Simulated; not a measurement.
# Cost against accuracy in the optics of Te2Mo, part 2 of 2

Settings are changed, step by step, from a base run on Te2Mo.

DFT, PBE, plane-wave PAW, default files, scalar-relativistic, independent-particle optical response without local fields.

So far, electronic dielectric constant ε∞, mean over x, y and z (by symmetry where fewer were run): step 2 (spectrum) 18.7.

## (6) Spin-orbit coupling

Does spin-orbit coupling matter here? It needs spinor wave functions, so it costs several times more.

This step: DFT, PBE, plane-wave PAW, default files, with spin-orbit coupling, independent-particle optical response without local fields.

Contents of input.yaml:

```yaml
crystal:
  lattice:
    - [3.5182, 0.0, 0.0]
    - [-1.7591, 3.0468505756, 0.0]
    - [0.0, 0.0, 13.9736]
  atoms:
    - { symbol: Te, position: [0.6666666667, 0.3333333333, 0.379] }
    - { symbol: Te, position: [0.3333333333, 0.6666666667, 0.879] }
    - { symbol: Te, position: [0.6666666667, 0.3333333333, 0.121] }
    - { symbol: Te, position: [0.3333333333, 0.6666666667, 0.621] }
    - { symbol: Mo, position: [0.6666666667, 0.3333333333, 0.75] }
    - { symbol: Mo, position: [0.3333333333, 0.6666666667, 0.25] }
kpoints:
  mp_grid: { grid: [7, 7, 2] }
scf:
  occupations: { method: fixed }
hamiltonian:
  xc: pbe
  pseudopotentials: { kind: paw_fr }
magnetization:
  noncollinear: true
  spin_orbit: true
output:
  optics:
    e_range: [0, 20]
    de: 0.05
    sigma: 0.1
    nscf_kmesh: { grid: [9, 9, 2] }
    bands: { spectra_wanted_up_to: 20 }
```

Started as:

```bash
$ dft run input.yaml --threads 4 --pin off --max-ram 8192MiB --backend cpu --events-out ev --progress --plain --runs-dir out
```

Numbers of over 12 decimals in the logs are rounded to 6 here.

Log:

```text
Engine: dft, aarch64-unknown-linux-gnu
Pseudopotentials: kind: paw_fr
Pseudopotential: Te, paw_fr, valence charge 16, recommended cutoff 420 eV (normal), Te.paw#standard-fr
Pseudopotential: Mo, paw_fr, valence charge 14, recommended cutoff 420 eV (normal), Mo.paw#standard-fr
Functional definition: PBE
  parameter kappa = 0.804
  parameter beta = 0.066725
  exchange = pbe_x(kappa = kappa, mu = beta*pi^2/3)
  correlation = pbe_c(beta = beta)
non-collinear run that drives no moment, with spin-orbit: no starting moment large enough to seed its density (crystal.atoms[].spin), no starting occupations that ask for one, no magnetisation constraint and no magnetic field, so the semilocal B_xc is pinned to zero
Crystal: 6 atoms, lattice volume = 149.789 Å³
Basis set: ecut = 420 eV, 2909 PW (Γ)
Bands: 112, of which v1, the nominal top of the filled ones, is band 92 counted from 1 (91 counted from 0)
Symmetry: 24 space group operations + 24 with time reversal
Magnetic group: BNS 194.264 (UNI 1494), of the structure as read, at distance tolerance 5.3e-5 Å
k-points: 16 of 98
Projection manifold: j_resolved (fully-relativistic pseudo-atomic orbitals)
Non-local potential: Te, projectors of the file, l = 0: 2, l = 1: 4, l = 2: 4, l = 3: 4
Non-local potential: Mo, projectors of the file, l = 0: 3, l = 1: 4, l = 2: 4, l = 3: 2
PAW form: soft (Blöchl's): semilocal exchange-correlation on the pseudo side does not see the compensation charge
PAW one-centre angular grid: Te, 590 points (default); XC on 64 Gauss nodes
PAW one-centre angular grid: Mo, 590 points (default); XC on 64 Gauss nodes
Initial density: superposition of atomic densities (chi_scale 0.1, normalization cell, long waves kept (reshape's long-wave potential 0.01 eV rms))
Initial wavefunctions: pseudopotential atomic-orbital guess
Functional: x = pbe(κ = 0.804, μ = 0.219515), c = pbe(β = 0.066725)
SCF iter   1: F=—  HF=-37848.035845 eV  |F-HF|=—  |Δ(HF+E_count)|=         —  Δρ=5.45e-2  dr2=6.40e0  dr2_m=0.00e0 (ungated)  ethr=3.10e-3  |M|=0.00e0 ∫|m|=0.00e0 μB  |m|>n=0.0e0 m-floor=0.0e0 τ_xc=0.0e0  β_m=0.30  ⟨swp⟩=4.8  Hψ=3488  notcnv=0  defer=234
preconditioner: auto → Resta (q_TF=auto, 2.515 Å⁻¹)  ε∞=6.3  [insulator: Δε(μ)=0.839 eV  Ē_g=7.887 eV  n_scr=52 (ndim 8)  ℏωp=18.2 eV  f_vac=0.007  ε∞_Penn≈6.3]
spin=Noncollinear: Resta preconditioning applied to the charge; magnetization (m_x, m_y, m_z) channels mix plain (no charge-response kernel on spin).
SCF iter   2: F=—  HF=-37846.980748 eV  |F-HF|=—  |Δ(HF+E_count)|=    1.06e0  Δρ=2.64e-2  dr2=1.51e0  dr2_m=0.00e0 (ungated)  ethr=3.10e-3  |M|=0.00e0 ∫|m|=0.00e0 μB  |m|>n=0.0e0 m-floor=0.0e0 τ_xc=0.0e0  β_m=0.38  ⟨swp⟩=2.4  Hψ=1226  notcnv=0  defer=218
SCF iter   3: F=—  HF=-37846.703930 eV  |F-HF|=—  |Δ(HF+E_count)|=   2.77e-1  Δρ=1.48e-2  dr2=5.93e-1  dr2_m=0.00e0 (ungated)  ethr=1.64e-3  |M|=0.00e0 ∫|m|=0.00e0 μB  |m|>n=0.0e0 m-floor=0.0e0 τ_xc=0.0e0  β_m=0.69  ⟨swp⟩=2.2  Hψ=965  notcnv=0  defer=238
SCF iter   4: F=—  HF=-37846.577982 eV  |F-HF|=—  |Δ(HF+E_count)|=   1.26e-1  Δρ=2.80e-3  dr2=1.50e-2  dr2_m=0.00e0 (ungated)  ethr=6.44e-4  |M|=0.00e0 ∫|m|=0.00e0 μB  |m|>n=0.0e0 m-floor=0.0e0 τ_xc=0.0e0  β_m=0.79  ⟨swp⟩=2.8  Hψ=1081  notcnv=0  defer=250
SCF iter   5: F=—  HF=-37846.577394 eV  |F-HF|=—  |Δ(HF+E_count)|=   5.88e-4  Δρ=6.73e-4  dr2=1.38e-3  dr2_m=0.00e0 (ungated)  ethr=1.63e-5  |M|=0.00e0 ∫|m|=0.00e0 μB  |m|>n=0.0e0 m-floor=0.0e0 τ_xc=0.0e0  β_m=0.89  ⟨swp⟩=2.6  Hψ=1103  notcnv=0  defer=256
SCF iter   6: F=—  HF=-37846.577822 eV  |F-HF|=—  |Δ(HF+E_count)|=   4.28e-4  Δρ=1.69e-4  dr2=7.16e-5  dr2_m=0.00e0 (ungated)  ethr=1.50e-6  |M|=0.00e0 ∫|m|=0.00e0 μB  |m|>n=0.0e0 m-floor=0.0e0 τ_xc=0.0e0  β_m=0.95  ⟨swp⟩=2.0  Hψ=1096  notcnv=0  defer=256
SCF iter   7: F=—  HF=-37846.577898 eV  |F-HF|=—  |Δ(HF+E_count)|=   7.58e-5  Δρ=4.81e-5  dr2=4.82e-6  dr2_m=0.00e0 (ungated)  ethr=7.78e-8  |M|=0.00e0 ∫|m|=0.00e0 μB  |m|>n=0.0e0 m-floor=0.0e0 τ_xc=0.0e0  β_m=0.97  ⟨swp⟩=2.0  Hψ=1078  notcnv=0  defer=248
SCF iter   8: F=—  HF=-37846.578000 eV  |F-HF|=—  |Δ(HF+E_count)|=   1.03e-4  Δρ=2.02e-5  dr2=8.37e-7  dr2_m=0.00e0 (ungated)  ethr=5.23e-9  |M|=0.00e0 ∫|m|=0.00e0 μB  |m|>n=0.0e0 m-floor=0.0e0 τ_xc=0.0e0  β_m=0.99  ⟨swp⟩=2.0  Hψ=1559  notcnv=0  defer=218
SCF iter   9: F=—  HF=-37846.578001 eV  |F-HF|=—  |Δ(HF+E_count)|=   6.91e-7  Δρ=5.08e-6  dr2=3.70e-8  dr2_m=0.00e0 (ungated)  ethr=9.10e-10  |M|=0.00e0 ∫|m|=0.00e0 μB  |m|>n=0.0e0 m-floor=0.0e0 τ_xc=0.0e0  β_m=0.99  ⟨swp⟩=2.0  Hψ=1430  notcnv=0  defer=220
SCF iter  10: F=—  HF=-37846.578001 eV  |F-HF|=—  |Δ(HF+E_count)|=   4.29e-8  Δρ=1.67e-6  dr2=1.02e-8  dr2_m=0.00e0 (ungated)  ethr=4.02e-11  |M|=0.00e0 ∫|m|=0.00e0 μB  |m|>n=0.0e0 m-floor=0.0e0 τ_xc=0.0e0  β_m=0.97  ⟨swp⟩=2.0  Hψ=1494  notcnv=0  defer=218
SCF iter  11: F=—  HF=-37846.578001 eV  |F-HF|=—  |Δ(HF+E_count)|=  5.09e-10  Δρ=3.78e-7  dr2=3.28e-10  dr2_m=0.00e0 (ungated)  ethr=1.11e-11  |M|=0.00e0 ∫|m|=0.00e0 μB  |m|>n=0.0e0 m-floor=0.0e0 τ_xc=0.0e0  β_m=0.97  ⟨swp⟩=2.0  Hψ=1014  notcnv=0  defer=218
SCF iter  12: F=—  HF=-37846.578001 eV  |F-HF|=—  |Δ(HF+E_count)|=  6.55e-11  Δρ=7.61e-8  dr2=1.00e-11  dr2_m=0.00e0 (ungated)  ethr=1.00e-12  |M|=0.00e0 ∫|m|=0.00e0 μB  |m|>n=0.0e0 m-floor=0.0e0 τ_xc=0.0e0  β_m=0.98  ⟨swp⟩=13.3  Hψ=4801  notcnv=0
SCF iter  13: F=-37846.578001 eV  HF=-37846.578001 eV  |F-HF|=7.28e-12  |Δ(HF+E_count)|=  2.18e-11  Δρ=2.26e-8  dr2=8.48e-13  dr2_m=0.00e0 (ungated)  ethr=1.00e-12  |M|=0.00e0 ∫|m|=0.00e0 μB  |m|>n=0.0e0 m-floor=0.0e0 τ_xc=0.0e0  ⟨swp⟩=2.0  Hψ=1696  notcnv=0
SCF 1 converged in 13 iterations: F = -37846.578001 eV  dr2 = 8.48e-13
[...]
NSCF: frozen V_eff on 24 k-points
```

Wall time 38 min (4 threads of Arm Neoverse V1, shared host); peak memory 4.8 GiB.

In the SCF lines HF is the Harris–Foulkes energy and dr2 the Hartree energy of the density residual, in eV; the loop may stop once dr2 is under the threshold and the program's other checks hold. Hψ counts applications of the Hamiltonian.

The run was cut off at the time limit after its SCF cycle had converged; no result of it is taken.

## (7) Static response with local fields, r2SCAN

A static field by perturbation theory: the induced potential is included, and the Born charges come with it.

This step: DFT, r2SCAN, plane-wave PAW, default files, scalar-relativistic, static field response by perturbation theory with local fields.

input.yaml, the sections that differ from step 6:

```yaml
hamiltonian:
  xc: r2scan
  pseudopotentials: { kind: paw }
dielectric: {}
# crystal, kpoints, scf: as in step 6
# magnetization: removed
# output: removed
```

Log:

```text
[...]
Crystal: 6 atoms, lattice volume = 149.789 Å³
Basis set: ecut = 500 eV, 3795 PW (Γ), exchange–correlation on 108×108×432 points (64 copies of the dense FFT grid, shifted against one another)
Bands: 56, of which v1, the nominal top of the filled ones, is band 46 counted from 1 (45 counted from 0)
[...]
k-points: 32 of 98 (irreducible under 2 space group operations, time reversal used)
[...]
SCF 1 converged in 10 iterations: F = -37916.225297 eV  dr2 = 1.37e-11
[...]
DFPT response loops at Γ: preconditioner auto → Resta (q_TF=auto, 2.515 Å⁻¹)  ε∞=7.9 (no band partly filled); β = 1.00, the filter's whole step (`scf.mixing.beta` (0.50) is not read by the response loops at its default; to damp them type it under 1.00, their step now; it binds the ground state too); Broyden in place of MSR1
[...]
Bands: 47, of which v1, the nominal top of the filled ones, is band 46 counted from 1 (45 counted from 0)
k-points: 112 of 784 (irreducible under 8 space group operations)
[...]
SCF 1 converged in 6 iterations: F = -37915.815293 eV  dr2 = 8.67e-9
[...]
SCF converged after 10 iterations
Free energy (F): -37916.225297 eV
[...]
Fermi energy:    12.386216 eV
[...]
ε∞ (high-frequency dielectric tensor):
[...]
solved inside a basis spanned on kpoints, on 14×14×4 k-points, its susceptibility summed on 16×16×4: ε∞ is read to err by 1.1e-1, Z* by 2.7e-2 e (field_mesh: kpoints solves on kpoints); Z* is corrected for what the basis lacks
```

It took 6.6 min on 4 threads; peak memory 3.1 GiB; 26 min of CPU time.

Numbers from this step:

- electronic dielectric constant ε∞, mean over x, y and z (by symmetry where fewer were run): 15.94

ε∞ with local fields:

```
19.04  0.00  0.00
 0.00 19.04  0.00
 0.00  0.00  9.74
```

Diagonal elements. Born, by row:

```tsv
atom	Z*xx (e)	Z*yy (e)	Z*zz (e)
Te1	1.568	1.568	0.746
Te2	1.568	1.568	0.746
Te3	1.568	1.568	0.746
Te4	1.568	1.568	0.746
Mo5	-3.135	-3.135	-1.493
Mo6	-3.135	-3.135	-1.493
```

The principal values of the ε∞ with local fields are 9.74, 19.04 and 19.04.

## (8) Runs side by side

Missteps, static runs and runs along another axis are left out of this table.

Times are for 4 threads of Arm Neoverse V1, shared host. Results by setting:

```tsv
no.	run	electronic dielectric constant ε∞, mean over x, y and z (by symmetry where fewer were run)	absorption onset, first axis (α over 10⁴ cm⁻¹, or the direct gap if that lies higher) (eV)	main peak of Im epsilon, first axis (eV)	time	memory (GiB)
1	spectrum	18.73	1.041	2.563	3.3 min	2.0
2	functional r2SCAN	16.94	1.126	2.746	4.3 min	2.3
3	functional LDA	19.03	1.034	2.543	3.3 min	2.0
4	functional PBEsol	18.94	1.038	2.555	3.2 min	2.0
```

## (9) Outcome

| Item | Value |
| --- | --- |
| electronic dielectric constant ε∞, mean over x, y and z (by symmetry where fewer were run) (independent particles) | 18.7 |
| absorption onset, first axis (α over 10⁴ cm⁻¹, or the direct gap if that lies higher) | 1.04 eV |
| main peak of Im epsilon, first axis | 2.56 eV |
| photocurrent from vertical transitions in a film 500 nm thick on a perfect mirror (two passes), AM1.5G, no front reflection, all carriers collected | 45.8 mA/cm² |
| electronic dielectric constant ε∞, mean over x, y and z (by symmetry where fewer were run) (static response with local fields, r2SCAN) | 15.9 |

ε∞ moves most in “functional r2SCAN” (-10 %), “functional LDA” (+2 %) and “functional PBEsol” (+1 %). Absorption passes 10⁴ cm⁻¹ from the direct gap on, 1.04 eV, in the infrared, so it absorbs across the visible. Across the runs of step 8 the electronic dielectric constant ε∞, mean over x, y and z (by symmetry where fewer were run) runs from 16.9 (functional r2SCAN) to 19.0 (functional LDA). In the base spectrum excitons and phonon-assisted transitions are missing, and so are local fields; PBE gaps are as a rule too small, which pulls the onset down and ε∞ up. In the base run ε includes the program's bounded estimate of what the bands above those summed add. Spin-orbit coupling is left out of the base run although heavy atoms are present. Besides steps told in other documents, this task had 1 step that ran out of time; those not told in a step above aren't shown.

Comparison with the measured values:

```
                     quantity  measured  PBE, no local fields  r2SCAN, no local fields  LDA, no local fields  PBEsol, no local fields
refractive index (at 1550 nm)      4.84         4.94 (+2.0 %)            4.65 (-4.0 %)         4.98 (+2.9 %)            4.96 (+2.5 %)
```

Measured values from pmc:9306003 (2022).

Verdict: The refractive index is off by +2.0 % at PBE, no local fields: good agreement. No cell relaxation is part of this session.

[Logs are printed without paths, hosts, clocks, repeated set-up lines and the standing remarks that a program may print on its own settings, such as how far it seeks lower states.]

[Hosts, paths, dates, database ids (printed as entryN), source tags and the programs' standing remarks are cut or masked in the printed files.]
